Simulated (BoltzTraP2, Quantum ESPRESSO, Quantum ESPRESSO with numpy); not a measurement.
## NaCl: Seebeck coefficient, 300 K against p-type doping, fitted and tested on a withheld row

The database entry behind the starting cell differs from later determinations by our own check (an axis about 0.4 % short against later determinations), so it need not match the best structure at ambient conditions.

System: NaCl, 1 Na and 1 Cl in the cell, space group Fm-3m. Cell as run: a = 3.974, b = 3.974, c = 3.974 Å, angles 60.0, 60.0, 60.0°, 2 atoms. From the study “NaCl: band edges, effective masses and transport”.

Method: DFT PBE, scalar-relativistic, plane waves, PseudoDojo norm-conserving pseudopotentials (Quantum ESPRESSO 7.5). Settings shared by all rows: cutoff 88 Ry. Semilocal functionals usually give gaps that are too small, and light masses that are too light along with them. Without spin–orbit coupling the valence top is threefold; the coupling would split off one band and change the heavy-hole masses.

Mean of the diagonal.

Computed values, one withheld:

```tsv
p-type doping (cm⁻³)	Seebeck coefficient, 300 K (μV/K)
1.000e17	953.6
1.000e18	755.2
3.000e18	660.6
1.000e19	556.9
3.000e19	462.6
1.000e20	?
3.000e20	268.3
1.000e21	174.8
```

**Question.** Choose a law, fit it, and give the withheld Seebeck coefficient, 300 K (p-type doping = 1.000e20 cm⁻³).

**Law.** For a non-degenerate semiconductor the Seebeck coefficient moves by (k/e) ln 10 = 198 μV/K for each decade of carriers, a straight line in log10 n. Only rows with |S| over 200 μV/K (a picked bound, near the onset of degeneracy) and past any maximum of |S| are used. In symbols, S = c0 + c1 log10 n, with Seebeck coefficient, 300 K in μV/K.

**Fit.** Least squares on 6 rows: the means are 18.7385 for log10 n and 609.533 for the value; the sums about the means are Sxx = 7.27229 and Sxy = -1434.6. So c1 = Sxy/Sxx = -197.269 and c0 = 609.533 − c1 × 18.7385 = 4306.05.

```tsv
p-type doping (cm⁻³)	log10 n	computed	fit	computed − fit
1.000e17	17	953.6	952.48	1.12
1.000e18	18	755.2	755.21	-0.01
3.000e18	18.477	660.6	661.11	-0.51
1.000e19	19	556.9	557.94	-1.04
3.000e19	19.477	462.6	463.84	-1.24
3.000e20	20.477	268.3	266.57	1.73
```

The slope is -197 μV/K a decade, 99 % of the non-degenerate 198.

**Prediction.** At p-type doping = 1.000e20 cm⁻³, log10 n = 20, so the law predicts 360.67 μV/K. The computed value is 359.9 μV/K, 0.77 below the prediction (0.2 % of it). The row lies between fitted rows, so this is an interpolation. The miss is smaller than the rms residual of the fit, 1.09.

Wall times in the study that this comes from, which may hold more runs than are used here (Quantum ESPRESSO's pw.x, PBE, NaCl, 2 atoms, cutoff 88 Ry), all on 8 MPI ranks of Arm Neoverse V2, shared host:

| run | k-mesh | dense mesh | wall time |
| --- | --- | --- | --- |
| SCF | 6×6×6 | – | 2.2 s |
| SCF | 8×8×8 | – | 4.2 s |
| states at fixed density | 20×20×20 | 20×20×20 | 19 s |
| bands at fixed density | – | – | 8.1 s |

Each time is that of one step. Some steps read the files of earlier runs, which need not all be listed here.

[Launcher and loader lines and one remark on files are left out of these logs.]

[Logs are printed without paths, hosts, clocks, repeated set-up lines and the standing remarks that a program may print on its own settings, such as how far it seeks lower states.]

[Hosts, paths, dates, database ids (printed as entryN), source tags and the programs' standing remarks are cut or masked in the printed files.]
